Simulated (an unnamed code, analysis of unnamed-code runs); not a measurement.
# AlAs (F-43m):H_i (0), local modes and isotope shifts

Aim: the vibrational modes that H_i brings to AlAs (F-43m) at charge 0. Model: a cell of 54 host atoms with 1 H put in, relaxed beforehand.

Method: plane-wave PAW DFT, PBE; finite-displacement force constants among the atoms nearest to a defect, the others at rest; PAW set soft_1, in the unnamed code.

## Step 1: The structure

The cell holds 55 atoms: 27 Al, 27 As and 1 H. Its edges and angles: a = 12.150 Å, b = 12.150 Å, c = 12.150 Å, α = 60.0°, β = 60.0°, γ = 60.0°. It derives from AlAs (space group F-43m). Nearest the centre at fractional (0.469, 0.469, 0.261): H55 at 0.52 Å, As28 at 1.11 Å, Al27 at 2.53 Å, Al45 at 2.53 Å, Al33 at 2.53 Å, As26 at 2.96 Å, As44 at 2.97 Å, As32 at 2.97 Å.

The cell's shortest repeat is 12.2 Å.

## Step 2: Vibrational modes, charge 0, moment 1

Displacing only the atoms next to the defect is far cheaper than the whole cell and serves for modes that stay there; each atom costs up to six self-consistent solves.

The 8 atoms nearest to the defect's light atom are displaced in turn, the others stay at rest.

Input file phon.q0_M1/input.yaml:

```yaml
crystal:
  lattice:
    - [0.0, 8.59147359, 8.59147359]
    - [8.59147359, 0.0, 8.59147359]
    - [8.59147359, 8.59147359, 0.0]
  atoms:
    - { symbol: Al, position: [-0.00069160642, -0.00054559213, 0.00265712229] }
    - { symbol: As, position: [0.08347034982, 0.08360539064, 0.08415256862] }
    - { symbol: Al, position: [-0.000137419, -5.43732e-06, 0.33448978274] }
    - { symbol: As, position: [0.08272876336, 0.08287319976, 0.41861114366] }
    - { symbol: Al, position: [-0.00067370269, -0.00052737327, 0.66882598531] }
    - { symbol: As, position: [0.08233984452, 0.08248912232, 0.75264616332] }
    - { symbol: Al, position: [0.00255388645, 0.33301902712, -0.00151165232] }
    - { symbol: As, position: [0.08347285633, 0.41585627132, 0.08414378069] }
    - { symbol: Al, position: [-0.00013783408, 0.332739557, 0.33448166612] }
    - { symbol: As, position: [0.08109869904, 0.41598901819, 0.41956121064] }
    - { symbol: Al, position: [-0.0010405146, 0.33223290366, 0.66933286384] }
    - { symbol: As, position: [0.08446650395, 0.41679744331, 0.74902974451] }
    - { symbol: Al, position: [-0.00068289889, 0.66566436072, 0.0026464281] }
    - { symbol: As, position: [0.08268952998, 0.74930603337, 0.08578102192] }
    - { symbol: Al, position: [-0.00087492947, 0.66631729605, 0.33531965731] }
    - { symbol: As, position: [0.08110789437, 0.75042772404, 0.41955638358] }
    - { symbol: Al, position: [-0.00103396192, 0.66656494766, 0.66932749782] }
    - { symbol: As, position: [0.08234803016, 0.74962051455, 0.75263450498] }
    - { symbol: Al, position: [0.33288344756, 0.00267571492, -0.00150772107] }
    - { symbol: As, position: [0.41570844511, 0.08360545259, 0.08414980336] }
    - { symbol: Al, position: [0.33259605595, -3.97072e-06, 0.33448678302] }
    - { symbol: As, position: [0.41584561186, 0.08123268719, 0.41956534775] }
    - { symbol: Al, position: [0.33208463754, -0.00090723825, 0.66933666634] }
    - { symbol: As, position: [0.41666330921, 0.08458655747, 0.7490335088] }
    - { symbol: Al, position: [0.33288534841, 0.3330201831, -0.00151463763] }
    - { symbol: As, position: [0.41581271259, 0.41594944442, 0.08138492169] }
    - { symbol: Al, position: [0.32991697502, 0.33005347417, 0.32975551973] }
    - { symbol: As, position: [0.4314138485, 0.43154685704, 0.37255437233] }
    - { symbol: Al, position: [0.33287558893, 0.33299988903, 0.66820414739] }
    - { symbol: As, position: [0.4166672179, 0.41679655737, 0.74902693521] }
    - { symbol: Al, position: [0.33289431616, 0.66550285986, 0.0031693094] }
    - { symbol: As, position: [0.41582082097, 0.75391845042, 0.0813813596] }
    - { symbol: Al, position: [0.3299288444, 0.67733738908, 0.32974894965] }
    - { symbol: As, position: [0.41585153838, 0.75042842777, 0.41955560948] }
    - { symbol: Al, position: [0.33209376782, 0.66656494052, 0.66932870244] }
    - { symbol: As, position: [0.41579774835, 0.74911609713, 0.75305008125] }
    - { symbol: Al, position: [0.6655170446, -0.00054432193, 0.00265481962] }
    - { symbol: As, position: [0.74915768858, 0.08282972802, 0.08579058314] }
    - { symbol: Al, position: [0.66617584624, -0.00074713908, 0.33532831762] }
    - { symbol: As, position: [0.75029581626, 0.08123043883, 0.41956426634] }
    - { symbol: Al, position: [0.66643148768, -0.00091207711, 0.66933577077] }
    - { symbol: As, position: [0.7494746927, 0.08248531527, 0.75264201434] }
    - { symbol: Al, position: [0.66536287765, 0.33303500963, 0.00318271956] }
    - { symbol: As, position: [0.75379627013, 0.41594381674, 0.08139329143] }
    - { symbol: Al, position: [0.67720214482, 0.3300549822, 0.3297619979] }
    - { symbol: As, position: [0.7502977545, 0.41598272847, 0.41956117551] }
    - { symbol: Al, position: [0.6664352704, 0.33223127517, 0.66933513149] }
    - { symbol: As, position: [0.74898167309, 0.41593600615, 0.75306091909] }
    - { symbol: Al, position: [0.6653764669, 0.66549732574, 0.00317517827] }
    - { symbol: As, position: [0.74916645742, 0.74930298978, 0.08578232822] }
    - { symbol: Al, position: [0.66618198226, 0.66631320969, 0.33532237457] }
    - { symbol: As, position: [0.7491414645, 0.74927162142, 0.41938875183] }
    - { symbol: Al, position: [0.66577386396, 0.66591021624, 0.6694898645] }
    - { symbol: As, position: [0.74898805852, 0.74911074329, 0.75305326865] }
    - { symbol: H, position: [0.48602485035, 0.4860503804, 0.20887195519] }
  host:
    repeats: [3, 3, 3]
    atoms:
      - { symbol: Al, position: [0.0, 0.0, 0.0] }
      - { symbol: As, position: [0.25, 0.25, 0.25] }
basis:
  ecutwfc: 420
  xc_grid: 2
hamiltonian:
  xc: pbe
  pseudopotentials: { kind: paw, paw: { folder: soft_1 } }
kpoints:
  mp_grid: { grid: [1, 1, 1] }
magnetization:
  spin_polarized: true
  initial_magnetization: 1
  spin_locking: { lock_magnetization: hard }
scf:
  occupations: { method: fermi_dirac, width: 0.01 }
  max_iter: 60
output: {}
checkpoint:
  read: "../q0_M1.relax_smeared.run"
  write: "../phon.q0_M1.run"
  compress: false
  write_wavefunctions: false
  write_every: 100000
phonons:
  supercell: [1, 1, 1]
  displaced_sites: [25, 26, 27, 31, 32, 43, 44, 54]
```

Command:

```bash
dft run input.yaml --threads 4 --pin off --max-ram 7536MiB --backend cpu --events-out ev --progress --plain --runs-dir out
```

Numbers of over 12 decimals in the logs are rounded to 6 here.

Log:

```text
[... repeated set-up lines and file paths are left out, and long positions are rounded to six places ...]
Engine: dft, aarch64-unknown-linux-gnu
Pseudopotentials: kind: paw
Pseudopotential: Al, paw, valence charge 3, recommended cutoff 420 eV (normal), soft_1/Al.paw
Pseudopotential: As, paw, valence charge 15, recommended cutoff 420 eV (normal), soft_1/As.paw
Pseudopotential: H, paw, valence charge 1, recommended cutoff 420 eV (normal), soft_1/H.paw
Functional definition: PBE
  parameter kappa = 0.804
  parameter beta = 0.066725
  exchange = pbe_x(kappa = kappa, mu = beta*pi^2/3)
  correlation = pbe_c(beta = beta)
Crystal: 55 atoms, lattice volume = 1268.332 Å³
Basis set: ecut = 420 eV, 24933 PW (Γ), exchange–correlation on 180×180×180 points (8 copies of the dense FFT grid, shifted against one another)
Bands: 299, of which v1, the nominal top of the filled ones, is band 244 counted from 1 (243 counted from 0)
Symmetry: 1 space group operations
k-points: 1
Non-local potential: Al, projectors of the file, l = 0: 2, l = 1: 2, l = 2: 1
Non-local potential: As, projectors of the file, l = 0: 2, l = 1: 2, l = 2: 3, l = 3: 1
Non-local potential: H, projectors of the file, l = 0: 2, l = 1: 1
PAW form: soft (Blöchl's): semilocal exchange-correlation on the pseudo side does not see the compensation charge
PAW one-centre angular grid: Al, 110 points (default); XC on 64 Gauss nodes
PAW one-centre angular grid: As, 590 points (default); XC on 64 Gauss nodes
PAW one-centre angular grid: H, 110 points (default); XC on 64 Gauss nodes
Initial density: read from a saved state, or passed on in memory by an earlier SCF of this step, an earlier step, the calling program or the single point that the run made first
Stability of the state it starts from, as read at its close in the collinear treatment: not read negative (Ritz values of 1 − χ₀K, real part plus size of imaginary part, from 1.0 to 1.3, by its mixing steps under no symmetry); [...]
Starting moments: Σ|m| = 1 μB on 55 of 55 sites; this step starts from the density that it was given
Initial wavefunctions: those read from a saved state, or passed on in memory by an earlier step or the calling program
Functional: x = pbe(κ = 0.804, μ = 0.219515), c = pbe(β = 0.066725)
iter 1 solved again at ethr=1.00e-12 eV; its pass at ethr=3.10e-3 eV (dr2=4.30e-9 eV) is discarded
SCF iter   1: F=—  HF=-145657.711680 eV  |F-HF|=—  |Δ(HF+E_count)|=         —  Δρ=2.66e-7 (↑2.66e-7 ↓2.62e-7)  dr2=4.28e-9  dr2_m=4.07e-11  M=1.000 μB ∫|m|=1.120 μB  β_m=0.30  ethr=1.00e-12  ⟨swp⟩=4.0  Hψ=2177  notcnv=0
preconditioner: auto → Resta (q_TF=auto, 2.326 Å⁻¹)  ε∞=4.7  [insulator: Δε(μ)=1.025 eV  Ē_g=7.945 eV  σ=0.010 eV  W_gap=1.00  n_scr=282 (ndim 8)  ℏωp=15.4 eV  f_vac=0.018  D(μ)=0.00/eV (n_scr^D=0)  ε∞_Penn≈4.7]
spin=Collinear: Resta preconditioning applied to the charge; magnetization (m = ρ↑ − ρ↓) channel mixes plain (no charge-response kernel on spin).
SCF iter   2: F=—  HF=-145657.711680 eV  |F-HF|=—  |Δ(HF+E_count)|=   1.60e-9  Δρ=2.10e-7 (↑2.10e-7 ↓2.07e-7)  dr2=2.88e-9  dr2_m=2.60e-11  M=1.000 μB ∫|m|=1.120 μB  β_m=0.65  ethr=1.00e-12  ⟨swp⟩=2.0  Hψ=847  notcnv=0
SCF iter   3: F=—  HF=-145657.711680 eV  |F-HF|=—  |Δ(HF+E_count)|=   3.43e-9  Δρ=7.70e-8 (↑7.70e-8 ↓7.40e-8)  dr2=3.75e-10  dr2_m=8.94e-13  M=1.000 μB ∫|m|=1.120 μB  β_m=0.63  ethr=1.00e-12  ⟨swp⟩=2.0  Hψ=813  notcnv=0
SCF iter   4: F=-145657.711680 eV  HF=-145657.711680 eV  |F-HF|=2.91e-11  |Δ(HF+E_count)|=  2.33e-10  Δρ=4.34e-8 (↑4.34e-8 ↓4.16e-8)  dr2=5.95e-11  dr2_m=1.69e-13  M=1.000 μB ∫|m|=1.120 μB  ethr=1.00e-12  ⟨swp⟩=3.0  Hψ=2182  notcnv=0
SCF 1 converged in 4 iterations: F = -145657.711680 eV  dr2 = 5.95e-11
[...]
SCF 2 converged in 8 iterations: F = -145657.711650 eV  dr2 = 1.57e-12
[...]
SCF 3 converged in 4 iterations: F = -145657.711652 eV  dr2 = 1.76e-12
[...]
SCF 45 converged in 4 iterations: F = -145657.711650 eV  dr2 = 1.72e-12
[...]
SCF 46 converged in 8 iterations: F = -145657.711642 eV  dr2 = 1.03e-12
[...]
SCF 47 converged in 4 iterations: F = -145657.711655 eV  dr2 = 1.38e-12
[...]
SCF 48 converged in 8 iterations: F = -145657.711650 eV  dr2 = 9.84e-13
[...]
SCF 49 converged in 4 iterations: F = -145657.711649 eV  dr2 = 1.44e-12
SCF converged after 4 iterations
Stability checked in part: among states of this total moment the steps that led to this state did not find it unstable. No probe was made; neither looks for a lower state of another moment (fixed_total_moment; see scf.lower_state_search)
Magnetization: 1.0000 μB (244.0000 up, 243.0000 down)
Absolute magnetization: 1.1249 μB (∫|ρ↑−ρ↓|, with the PAW one-centre terms)
Spin contamination: 0.0040 ħ² per cell (⟨S²⟩ above its minimum at these occupations)
Per-site moments (μB) at R_I (Å): [(-8.278691221450209e-5, 1.022305), (0.00110327, 1.020728), (0.000180399, 1.021332), [... 52 left out ...]
Free energy (F): -145657.711680 eV
Harris-Foulkes:  -145657.711680 eV  (|F-HF|=2.91e-11)
Internal energy: -145657.711680 eV  (E = F + TS)
E sigma→0 (E₀):  -145657.711680 eV
Fermi energy:    6.892098 (↑ 7.093809, ↓ 6.524862) eV
--- Per-component energies (eV) ---
  E_band       = -7383.455843
  E_kinetic    = 3288.995194
  E_local      = -65146.702704  (includes V_loc(G=0)·N_el)
  E_nonlocal   = -10351.165888
  E_hartree    = 35378.230737
  E_xc         = -2929.285594
  E_vxc        = -2793.237661  (∫ρ·V_xc dr)
  E_paw        = -67044.077112  (= ΣΔE_a)
  E_vpaw       = -3137.803116  (= ΣTr[D̂ρ^β])
  E_aug_tail   = -0.001036  (compensation charges beyond the density's cutoff)
  E_ewald      = -38853.705277
  E_smearing   = -0.000000  (= −TS)
  E_closure    = -0.000000  (closes the sum)
  Σ components = -145657.711680   (vs F -145657.711680, Δ=0.00e0)
--- Forces (eV/Å), atoms counted from 1 ---
  atom   1  Al     0.00054562     0.00044553    -0.00044457
  atom   2  As    -0.00008279    -0.00000291     0.00025946
  [... 23 atoms left out ...]
  atom  26  As     0.00000865    -0.00007777     0.00232635
  atom  27  Al    -0.00028307    -0.00021472    -0.00522675
  atom  28  As    -0.00230108    -0.00174708     0.00228378
  [... 2 atoms left out ...]
  atom  31  Al    -0.00002519     0.00140856     0.00026671
  atom  32  As    -0.00254514    -0.00004820     0.00013644
  atom  33  Al     0.00531366    -0.00036175     0.00020075
  [... 9 atoms left out ...]
  atom  43  Al     0.00107583    -0.00004138     0.00028137
  atom  44  As    -0.00010324    -0.00265418     0.00013344
  atom  45  Al    -0.00041265     0.00580348     0.00020741
  [... 9 atoms left out ...]
  atom  55  H     -0.00132796    -0.00222640     0.00190140
  max |Σ_I F_I| component: 1.11e-6 eV/Å
--- Band table (eV) ---
  k-point 0 ↑: bands = ["-28.7198", "-28.6775", "-28.6775", "-28.6201", [... 291 left out ...] "10.9506", "11.9668", "11.9668", "11.9741"]
  k-point 0 ↓: bands = ["-28.7082", "-28.6733", "-28.6733", "-28.6048", [... 291 left out ...] "11.0982", "11.9811", "11.9811", "12.0108"]
--- Phonons: 48 displaced members + reference (amplitude 0.0025 Å, Σ member SCF iterations 285) ---
  symmetry images taken by strict's conditions (phonons.symmetry_images: auto; settled by no image being taken that strict refuses)
  force constants formed among 8 of 55 sites (As 25, Al 26, As 27, As 31, Al 32, As 43, Al 44, H 54); the other 47 at rest. The modes move the named sites alone.
  the frequencies, the zero-point energy and the sums are of the block with the acoustic sum rule laid on its rows. Row sums over every site: 8.0e-5 eV/Å² at the most
  transpose residual: 5.0e-5 eV/Å²
  largest component of a force at the reference: 5.8e-3 eV/Å on a named site, 1.8e-3 eV/Å on a site at rest
  frequencies among the named sites at Γ of the cell (cm⁻¹): 59.89 116.26 116.26 147.68 151.94 151.95 182.78 184.87 184.87 189.96 189.97 199.59 302.95 312.72 312.73 328.89 328.90 329.75 337.82 337.83 340.48 539.92 540.10 1554.44
  unstable modes among the named sites: 0
  frequencies as built, with no sum rule (cm⁻¹): 59.88 116.26 116.26 147.68 151.94 151.95 182.78 184.86 184.87 189.96 189.97 199.59 302.95 312.72 312.73 328.89 328.90 329.75 337.82 337.83 340.48 539.93 540.11 1554.43
  zero-point energy: 0.461378 eV/cell   skipped modes (ω ≤ 0): 0
  not written: the harmonic force-constant file, the file of eigenvectors (these modes' are written with the force constants), the density of states and the dispersion, which are of every site
```

Elapsed: 11 min, on 4 threads of Arm Neoverse V2, shared host; peak memory 2.6 GiB.

Reading the cycles: dr2 is the Hartree energy of the density residual (eV), the measure of convergence; HF is the Harris–Foulkes estimate of the energy, which meets the free energy F at convergence.

Frequencies (cm⁻¹): 60, 116, 116, 148, 152, 152, 183, 185, 185, 190, 190, 200, 303, 313, 313, 329, 329, 330, 338, 338, 340, 540, 540, 1554.

The highest modes, neighbours within 0.3 cm⁻¹ together, with the atoms that hold the largest share of the mass-weighted motion:

| mode (cm⁻¹) | modes | mostly on | share |
| --- | --- | --- | --- |
| 1554 | 1 | H55 | 0.99 |
| 540 | 2 | H55 | 0.99 |
| 340 | 1 | 3 Al atoms | 0.93 |
| 338 | 2 | 3 Al atoms | 0.83 |
| 330 | 1 | 3 Al atoms | 0.89 |
| 329 | 2 | 3 Al atoms | 0.83 |
| 313 | 2 | 3 Al atoms | 0.92 |
| 303 | 1 | 3 Al atoms | 0.99 |

Displacements in the mode at 1554 cm⁻¹, the longest set to 1:

| atom | x | y | z |
| --- | --- | --- | --- |
| H55 | -0.58 | -0.58 | 0.58 |

The same force constants with one atom's mass changed (harmonic; one of equivalent atoms and modes; a selection: the three modes with most weight on each atom were tried, and rows pass where the shift fits the atom's share). 0.113 u is the muon, whose zero-point motion makes the harmonic value poor.

| atom | mass (u) | new mass (u) | mode (cm⁻¹) | with the new mass (cm⁻¹) | old over new |
| --- | --- | --- | --- | --- | --- |
| H55 | 1.008 | 0.113 | 1554 | 4616 | 0.337 |
| H55 | 1.008 | 0.113 | 540 | 1604 | 0.337 |
| H55 | 1.008 | 2.014 | 1554 | 1105 | 1.407 |
| H55 | 1.008 | 2.014 | 540 | 387 | 1.397 |
| H55 | 1.008 | 3.016 | 1554 | 907 | 1.714 |

## Step 3: Outcome

- atoms displaced: 8
- highest modes: 1554, 540 (2 modes), 340, 338 (2 modes) cm⁻¹
- highest mode lies on: H55, share 0.99

**Reading.** The highest mode among the displaced atoms lies at 1554 cm⁻¹, with a share of 0.99 on H55. More than 3 % above the host's highest zone-centre mode (382 cm⁻¹, from a linear-response run of the host's unit cell, which may be at another functional or a lower cutoff, so it is good to some per cent) lie 1554 cm⁻¹ (H55), 540 cm⁻¹ (2 modes, H55). A mode above the host's spectrum can't spread into the crystal, and holding atoms can only lower the highest mode, so that one is local unless the host has higher modes off the zone centre. In the relaxed cell the nearest neighbours of H55 are As28 at 1.62 Å, As44 at 2.69 Å and As26 at 2.69 Å. Whether the electrons beyond those of H⁺ bind to the hydrogen or fill the cell's lowest conduction state wasn't tested here; in the second case these are the modes of H⁺ beside free electrons. Deuterium moves the 1554 cm⁻¹ mode to 1105 cm⁻¹, a ratio of 1.407 against √2 = 1.414 for a hydrogen on a fixed wall. These values are harmonic: anharmonicity lowers a free stretch of hydrogen by some per cent, and for hydrogen in a short hydrogen bond or a bridge it is much larger. Limits: harmonic modes at zero temperature, the far atoms held, one cell of 55 atoms sampled at the zone centre, and PBE's own bond lengths, which move frequencies by a few per cent.

[Logs are printed without paths, hosts, clocks, repeated set-up lines and the standing remarks that a program may print on its own settings, such as how far it seeks lower states.]

[Hosts, paths, dates, database ids (printed as entryN), source tags and the programs' standing remarks are cut or masked in the printed files.]

[For some hosts the program warned that the k-mesh of the response run may be too coarse for force constants and the static dielectric constant; such warnings are not shown here.]
